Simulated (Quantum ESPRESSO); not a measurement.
# Carriers in SrO, part 3 of 5

Aim: where do the bands of SrO have their extrema, how heavy are electrons and holes, and what Seebeck coefficient follows?

Quantum ESPRESSO 7.5; DFT LDA, scalar-relativistic, plane waves, PseudoDojo norm-conserving pseudopotentials.

So far, gap on the ground-state mesh (eV): step 2 (a first look on a coarse mesh) 2.47; step 3 (relaxation) 2.65. The relaxed cell has a = 4.187, c = 5.046 Å (conventional setting).

**4. Ground state**

The self-consistent density of the unstrained cell, on which its band runs build.

scf.in

```
 &control
    calculation='scf',
    prefix='x',
    outdir='./tmp',
    pseudo_dir='./pseudo',
    tprnfor=.true.,
    tstress=.true.,
 /
 &system
    ibrav=0,
    nat=4,
    ntyp=2,
    ecutwfc=84.0,
    occupations='fixed',
    nbnd=18,
 /
 &electrons
    conv_thr=1.0d-12,
    mixing_beta=0.7,
    electron_maxstep=100,
 /
ATOMIC_SPECIES
 Sr     87.6200  Sr.upf
 O      15.9990  O.upf
CELL_PARAMETERS angstrom
     4.186757247    0.000000000    0.000000000
    -2.093378623    3.625838136    0.000000000
     0.000000000    0.000000000    5.046337504
ATOMIC_POSITIONS crystal
 Sr     0.333333333   0.666666667   0.937500000
 Sr     0.666666667   0.333333333   0.437500000
 O      0.333333333   0.666666667   0.437500000
 O      0.666666667   0.333333333   0.937500000
K_POINTS automatic
 6 6 6 0 0 0
```

Launch:

```
$ OMP_NUM_THREADS=1 mpirun -n 4 pw.x -nk 4 -in scf.in > scf.out
```

The program printed:

```text
[banner, memory and clock lines left out]
Program PWSCF v.7.5

     Message from routine setup:
     using ibrav=0 with symmetry is DISCOURAGED, use correct ibrav instead

     G-vector sticks info

     bravais-lattice index     =            0
     lattice parameter (alat)  =       7.9118  a.u.
     unit-cell volume          =     516.9626 (a.u.)^3
     number of atoms/cell      =            4
     number of atomic types    =            2
     number of electrons       =        32.00
     number of Kohn-Sham states=           18
     kinetic-energy cutoff     =      84.0000  Ry
     charge density cutoff     =     336.0000  Ry
     scf convergence threshold =      1.0E-12
     mixing beta               =       0.7000
     number of iterations used =            8  plain     mixing
     Exchange-correlation= SLA  PW   NOGX NOGC
                           (   1   4   0   0   0   0   0)

     celldm(1)=   7.911825  celldm(2)=   0.000000  celldm(3)=   0.000000
     celldm(4)=   0.000000  celldm(5)=   0.000000  celldm(6)=   0.000000

     crystal axes: (cart. coord. in units of alat)
               a(1) = (   1.000000   0.000000   0.000000 )
               a(2) = (  -0.500000   0.866025   0.000000 )
               a(3) = (   0.000000   0.000000   1.205309 )

     reciprocal axes: (cart. coord. in units 2 pi/alat)
               b(1) = (  1.000000  0.577350 -0.000000 )
               b(2) = (  0.000000  1.154701  0.000000 )
               b(3) = (  0.000000 -0.000000  0.829663 )

     PseudoPot. # 1 for Sr read from file:
     ./pseudo/Sr.upf
     Pseudo is Norm-conserving + core correction, Zval = 10.0
     Using radial grid of 1812 points,  6 beta functions with:
                l(1) =   0
                l(2) =   0
                l(3) =   1
                l(4) =   1
                l(5) =   2
                l(6) =   2

     PseudoPot. # 2 for O  read from file:
     ./pseudo/O.upf
     Pseudo is Norm-conserving + core correction, Zval =  6.0
     Using radial grid of  926 points,  5 beta functions with:
                l(1) =   0
                l(2) =   0
                l(3) =   1
                l(4) =   1
                l(5) =   2

     atomic species   valence    mass     pseudopotential
     Sr               10.00    87.62000     Sr( 1.00)
     O                 6.00    15.99900     O ( 1.00)

     12 Sym. Ops. (no inversion) found ( 6 have fractional translation)

   Cartesian axes

     site n.     atom                  positions (alat units)
         1        Sr     tau(   1) = (  -0.0000000   0.5773503   1.1299775  )
         2        Sr     tau(   2) = (   0.5000000   0.2886751   0.5273228  )
         3        O      tau(   3) = (  -0.0000000   0.5773503   0.5273228  )
         4        O      tau(   4) = (   0.5000000   0.2886751   1.1299775  )

     number of k points=    28
                       cart. coord. in units 2pi/alat
        k(    1) = (   0.0000000   0.0000000   0.0000000), wk =   0.0092593
        k(    2) = (   0.0000000   0.0000000   0.1382771), wk =   0.0185185
        k(    3) = (   0.0000000   0.0000000   0.2765542), wk =   0.0185185
        k(    4) = (   0.0000000   0.0000000  -0.4148313), wk =   0.0092593
        k(    5) = (   0.0000000   0.1924501   0.0000000), wk =   0.0555556
        k(    6) = (   0.0000000   0.1924501   0.1382771), wk =   0.1111111
        k(    7) = (   0.0000000   0.1924501   0.2765542), wk =   0.1111111
        k(    8) = (   0.0000000   0.1924501  -0.4148313), wk =   0.0555556
        k(    9) = (   0.0000000   0.3849002   0.0000000), wk =   0.0555556
        k(   10) = (   0.0000000   0.3849002   0.1382771), wk =   0.1111111
        k(   11) = (   0.0000000   0.3849002   0.2765542), wk =   0.1111111
        k(   12) = (   0.0000000   0.3849002  -0.4148313), wk =   0.0555556
        k(   13) = (   0.0000000  -0.5773503   0.0000000), wk =   0.0277778
        k(   14) = (   0.0000000  -0.5773503   0.1382771), wk =   0.0555556
        k(   15) = (   0.0000000  -0.5773503   0.2765542), wk =   0.0555556
        k(   16) = (   0.0000000  -0.5773503  -0.4148313), wk =   0.0277778
[...]
k(   21) = (   0.1666667   0.4811252   0.0000000), wk =   0.1111111
        k(   22) = (   0.1666667   0.4811252   0.1382771), wk =   0.2222222
        k(   23) = (   0.1666667   0.4811252   0.2765542), wk =   0.2222222
        k(   24) = (   0.1666667   0.4811252  -0.4148313), wk =   0.1111111
        k(   25) = (   0.3333333   0.5773503   0.0000000), wk =   0.0185185
        k(   26) = (   0.3333333   0.5773503   0.1382771), wk =   0.0370370
        k(   27) = (   0.3333333   0.5773503   0.2765542), wk =   0.0370370
        k(   28) = (   0.3333333   0.5773503  -0.4148313), wk =   0.0185185

     Dense  grid:    53707 G-vectors     FFT dimensions: (  48,  48,  60)

     Initial potential from superposition of free atoms

     starting charge      31.9858, renormalised to      32.0000
     Starting wfcs are   18 randomized atomic wfcs

     per-process dynamical memory:    47.8 Mb

     Self-consistent Calculation

     iteration #  1     ecut=    84.00 Ry     beta= 0.70
     Davidson diagonalization with overlap
     ethr =  1.00E-02,  avg # of iterations =  5.3

     total energy              =    -202.77407610 Ry
     estimated scf accuracy    <       1.58491999 Ry

     iteration #  2     ecut=    84.00 Ry     beta= 0.70
     Davidson diagonalization with overlap
     ethr =  4.95E-03,  avg # of iterations =  4.4

     total energy              =    -202.65409011 Ry
     estimated scf accuracy    <       5.21844897 Ry

     iteration #  3     ecut=    84.00 Ry     beta= 0.70
     Davidson diagonalization with overlap
     ethr =  4.95E-03,  avg # of iterations =  3.5

     total energy              =    -203.60782532 Ry
     estimated scf accuracy    <       0.03054639 Ry

     iteration #  4     ecut=    84.00 Ry     beta= 0.70
     Davidson diagonalization with overlap
     ethr =  9.55E-05,  avg # of iterations =  3.1

     total energy              =    -203.61391786 Ry
     estimated scf accuracy    <       0.00548154 Ry

     iteration #  5     ecut=    84.00 Ry     beta= 0.70
     Davidson diagonalization with overlap
     ethr =  1.71E-05,  avg # of iterations =  2.2

     total energy              =    -203.61407155 Ry
     estimated scf accuracy    <       0.00112458 Ry

     iteration #  6     ecut=    84.00 Ry     beta= 0.70
     Davidson diagonalization with overlap
     ethr =  3.51E-06,  avg # of iterations =  3.4

     total energy              =    -203.61407952 Ry
     estimated scf accuracy    <       0.00022519 Ry

     iteration #  7     ecut=    84.00 Ry     beta= 0.70
     Davidson diagonalization with overlap
     ethr =  7.04E-07,  avg # of iterations =  3.4

     total energy              =    -203.61413786 Ry
     estimated scf accuracy    <       0.00001099 Ry

     iteration #  8     ecut=    84.00 Ry     beta= 0.70
     Davidson diagonalization with overlap
     ethr =  3.43E-08,  avg # of iterations =  2.9

     total energy              =    -203.61413666 Ry
     estimated scf accuracy    <       0.00000597 Ry

     iteration #  9     ecut=    84.00 Ry     beta= 0.70
     Davidson diagonalization with overlap
     ethr =  1.86E-08,  avg # of iterations =  2.5

     total energy              =    -203.61413812 Ry
     estimated scf accuracy    <       0.00000016 Ry

     iteration # 10     ecut=    84.00 Ry     beta= 0.70
     Davidson diagonalization with overlap
     ethr =  4.99E-10,  avg # of iterations =  2.8

     total energy              =    -203.61413817 Ry
     estimated scf accuracy    <          1.7E-09 Ry

     iteration # 11     ecut=    84.00 Ry     beta= 0.70
     Davidson diagonalization with overlap
     ethr =  5.36E-12,  avg # of iterations =  4.3

     total energy              =    -203.61413817 Ry
     estimated scf accuracy    <          5.2E-10 Ry

     iteration # 12     ecut=    84.00 Ry     beta= 0.70
     Davidson diagonalization with overlap
     ethr =  1.63E-12,  avg # of iterations =  1.1

     total energy              =    -203.61413817 Ry
     estimated scf accuracy    <          2.8E-10 Ry

     iteration # 13     ecut=    84.00 Ry     beta= 0.70
     Davidson diagonalization with overlap
     ethr =  8.86E-13,  avg # of iterations =  3.0

     total energy              =    -203.61413817 Ry
     estimated scf accuracy    <          1.1E-10 Ry

     iteration # 14     ecut=    84.00 Ry     beta= 0.70
     Davidson diagonalization with overlap
     ethr =  3.42E-13,  avg # of iterations =  2.0

     total energy              =    -203.61413817 Ry
     estimated scf accuracy    <          1.3E-11 Ry

     iteration # 15     ecut=    84.00 Ry     beta= 0.70
     Davidson diagonalization with overlap
     ethr =  1.00E-13,  avg # of iterations =  2.0

     End of self-consistent calculation

          k = 0.0000 0.0000 0.0000 (  6723 PWs)   bands (ev):

   -25.6753 -25.4517  -8.5013  -8.4701  -8.3912  -7.8775  -7.8775  -7.5040
    -7.5040  -7.2777   5.0811   5.0811   5.3268   5.3268   6.0503   6.2436
     8.8978  12.4355

          k = 0.0000 0.0000 0.1383 (  6718 PWs)   bands (ev):

   -25.6602 -25.4665  -8.9821  -8.7283  -7.8525  -7.8525  -7.7688  -7.5289
    -7.5289  -7.0161   5.0604   5.0604   5.2774   5.2774   5.7780   5.8174
     9.1885  12.8422

          k = 0.0000 0.0000 0.2766 (  6748 PWs)   bands (ev):

   -25.6190 -25.5071  -9.2833  -9.1083  -7.7841  -7.7841  -7.5971  -7.5971
    -7.1139  -6.6886   5.0359   5.0359   5.1519   5.1657   5.1657   5.2304
     9.8073  11.6624

          k = 0.0000 0.0000-0.4148 (  6736 PWs)   bands (ev):

   -25.5629 -25.5629  -9.3207  -9.3207  -7.6906  -7.6906  -7.6906  -7.6906
    -6.6981  -6.6981   4.9149   4.9149   5.0678   5.0678   5.0678   5.0678
    10.6301  10.6301

          k = 0.0000 0.1925 0.0000 (  6710 PWs)   bands (ev):

   -25.6560 -25.4586  -9.0174  -8.9067  -8.3228  -7.9258  -7.5011  -7.3407
    -7.3280  -7.0527   4.9312   5.2804   5.3036   5.4796   6.0155   6.1704
     9.6597  12.1721

          k = 0.0000 0.1925 0.1383 (  6727 PWs)   bands (ev):

   -25.6425 -25.4716  -9.2666  -9.0887  -8.0357  -7.8977  -7.5299  -7.3716
    -7.2005  -6.8568   4.8981   5.2255   5.2566   5.4340   5.7568   5.7969
     9.9074  12.3483

          k = 0.0000 0.1925 0.2766 (  6755 PWs)   bands (ev):

   -25.6059 -25.5071  -9.5262  -9.3946  -7.8208  -7.7336  -7.6083  -7.4444
    -6.8484  -6.5640   4.7826   4.9661   5.2244   5.2624   5.3288   5.3322
    10.4501  11.9650

          k = 0.0000 0.1925-0.4148 (  6732 PWs)   bands (ev):

   -25.5562 -25.5562  -9.5710  -9.5710  -7.7149  -7.7149  -7.5619  -7.5619
    -6.5422  -6.5422   4.7008   4.7008   5.1592   5.1592   5.2459   5.2459
    11.1543  11.1543

          k = 0.0000 0.3849 0.0000 (  6716 PWs)   bands (ev):

[...]
10.6742  11.3855

          k = 0.0000 0.3849 0.1383 (  6741 PWs)   bands (ev):

[...]
10.8064  11.5270

          k = 0.0000 0.3849 0.2766 (  6727 PWs)   bands (ev):

[...]
11.1129  11.6732

          k = 0.0000 0.3849-0.4148 (  6736 PWs)   bands (ev):

[...]
11.4704  11.4704

          k = 0.0000-0.5774 0.0000 (  6692 PWs)   bands (ev):

[...]
10.5150  11.0386

          k = 0.0000-0.5774 0.1383 (  6712 PWs)   bands (ev):

[...]
10.6090  11.1717

          k = 0.0000-0.5774 0.2766 (  6712 PWs)   bands (ev):

[...]
10.8637  11.3311

          k = 0.0000-0.5774-0.4148 (  6724 PWs)   bands (ev):

[...]
11.1801  11.1801

          k = 0.1667 0.2887 0.0000 (  6737 PWs)   bands (ev):

[...]
k = 0.1667 0.2887 0.1383 (  6720 PWs)   bands (ev):

[...]
k = 0.1667 0.2887 0.2766 (  6729 PWs)   bands (ev):

[...]
k = 0.1667 0.2887-0.4148 (  6756 PWs)   bands (ev):

[...]
k = 0.1667 0.4811 0.0000 (  6714 PWs)   bands (ev):

[...]
10.2616  10.2954

          k = 0.1667 0.4811 0.1383 (  6714 PWs)   bands (ev):

[...]
10.3940  10.5162

          k = 0.1667 0.4811 0.2766 (  6707 PWs)   bands (ev):

[...]
10.6589  10.9622

          k = 0.1667 0.4811-0.4148 (  6714 PWs)   bands (ev):

[...]
10.9648  10.9648

          k = 0.3333 0.5774 0.0000 (  6732 PWs)   bands (ev):

   -25.5355 -25.5355  -9.7158  -9.7158  -8.2311  -7.8219  -7.8219  -7.5793
    -6.2430  -6.2430   5.2492   5.2492   5.9278   5.9350   5.9350   6.2076
     9.8135   9.8431

          k = 0.3333 0.5774 0.1383 (  6699 PWs)   bands (ev):

   -25.5349 -25.5349  -9.8489  -9.8489  -8.1899  -7.6668  -7.6668  -7.6257
    -6.1846  -6.1846   5.1466   5.1466   5.6765   5.6765   5.9140   6.1293
     9.9462  10.0822

          k = 0.3333 0.5774 0.2766 (  6672 PWs)   bands (ev):

   -25.5335 -25.5335 -10.0658 -10.0658  -8.0758  -7.7503  -7.4260  -7.4260
    -6.0397  -6.0397   4.7677   4.7677   5.3850   5.3850   5.8912   5.9893
    10.2287  10.5524

          k = 0.3333 0.5774-0.4148 (  6690 PWs)   bands (ev):

   -25.5328 -25.5328 -10.1582 -10.1582  -7.9157  -7.9157  -7.3323  -7.3323
    -5.9522  -5.9522   4.5222   4.5222   5.3140   5.3140   5.9037   5.9037
    10.5589  10.5589

     highest occupied, lowest unoccupied level (ev):     6.2436    8.8978

!    total energy              =    -203.61413817 Ry
     estimated scf accuracy    <          1.1E-14 Ry

     The total energy is the sum of the following terms:
     one-electron contribution =     -54.21385080 Ry
     hartree contribution      =      42.98218037 Ry
     xc contribution           =     -50.17857547 Ry
     ewald contribution        =    -142.20389228 Ry

     convergence has been achieved in  15 iterations

     Forces acting on atoms (cartesian axes, Ry/au):

     atom    1 type  1   force =     0.00000000   -0.00000000   -0.00000038
     atom    2 type  1   force =    -0.00000000   -0.00000000   -0.00000038
     atom    3 type  2   force =     0.00000000    0.00000000    0.00000038
     atom    4 type  2   force =     0.00000000    0.00000000    0.00000038

     Total force =     0.000001     Total SCF correction =     0.000000

     Computing stress (Cartesian axis) and pressure

          total   stress  (Ry/bohr**3)                   (kbar)     P=       -0.17
  -0.00000101   0.00000000   0.00000000           -0.15        0.00        0.00
   0.00000000  -0.00000101  -0.00000000            0.00       -0.15       -0.00
   0.00000000  -0.00000000  -0.00000150            0.00       -0.00       -0.22

     XML data file, charge density, pseudopotentials, collected wavefunctions
```

It took 20 s on 4 MPI ranks of Arm Neoverse V2, shared host; peak memory 0.1 GiB.

At this level the gap is 2.65 eV on the k-mesh of the self-consistent run, which can miss the band edges.

[end of part 3 of 5]

[Launcher and loader lines and one remark on files are left out of these logs.]

[Logs are printed without paths, hosts, clocks, repeated set-up lines and the standing remarks that a program may print on its own settings, such as how far it seeks lower states.]

[Hosts, paths, dates, database ids (printed as entryN), source tags and the programs' standing remarks are cut or masked in the printed files.]
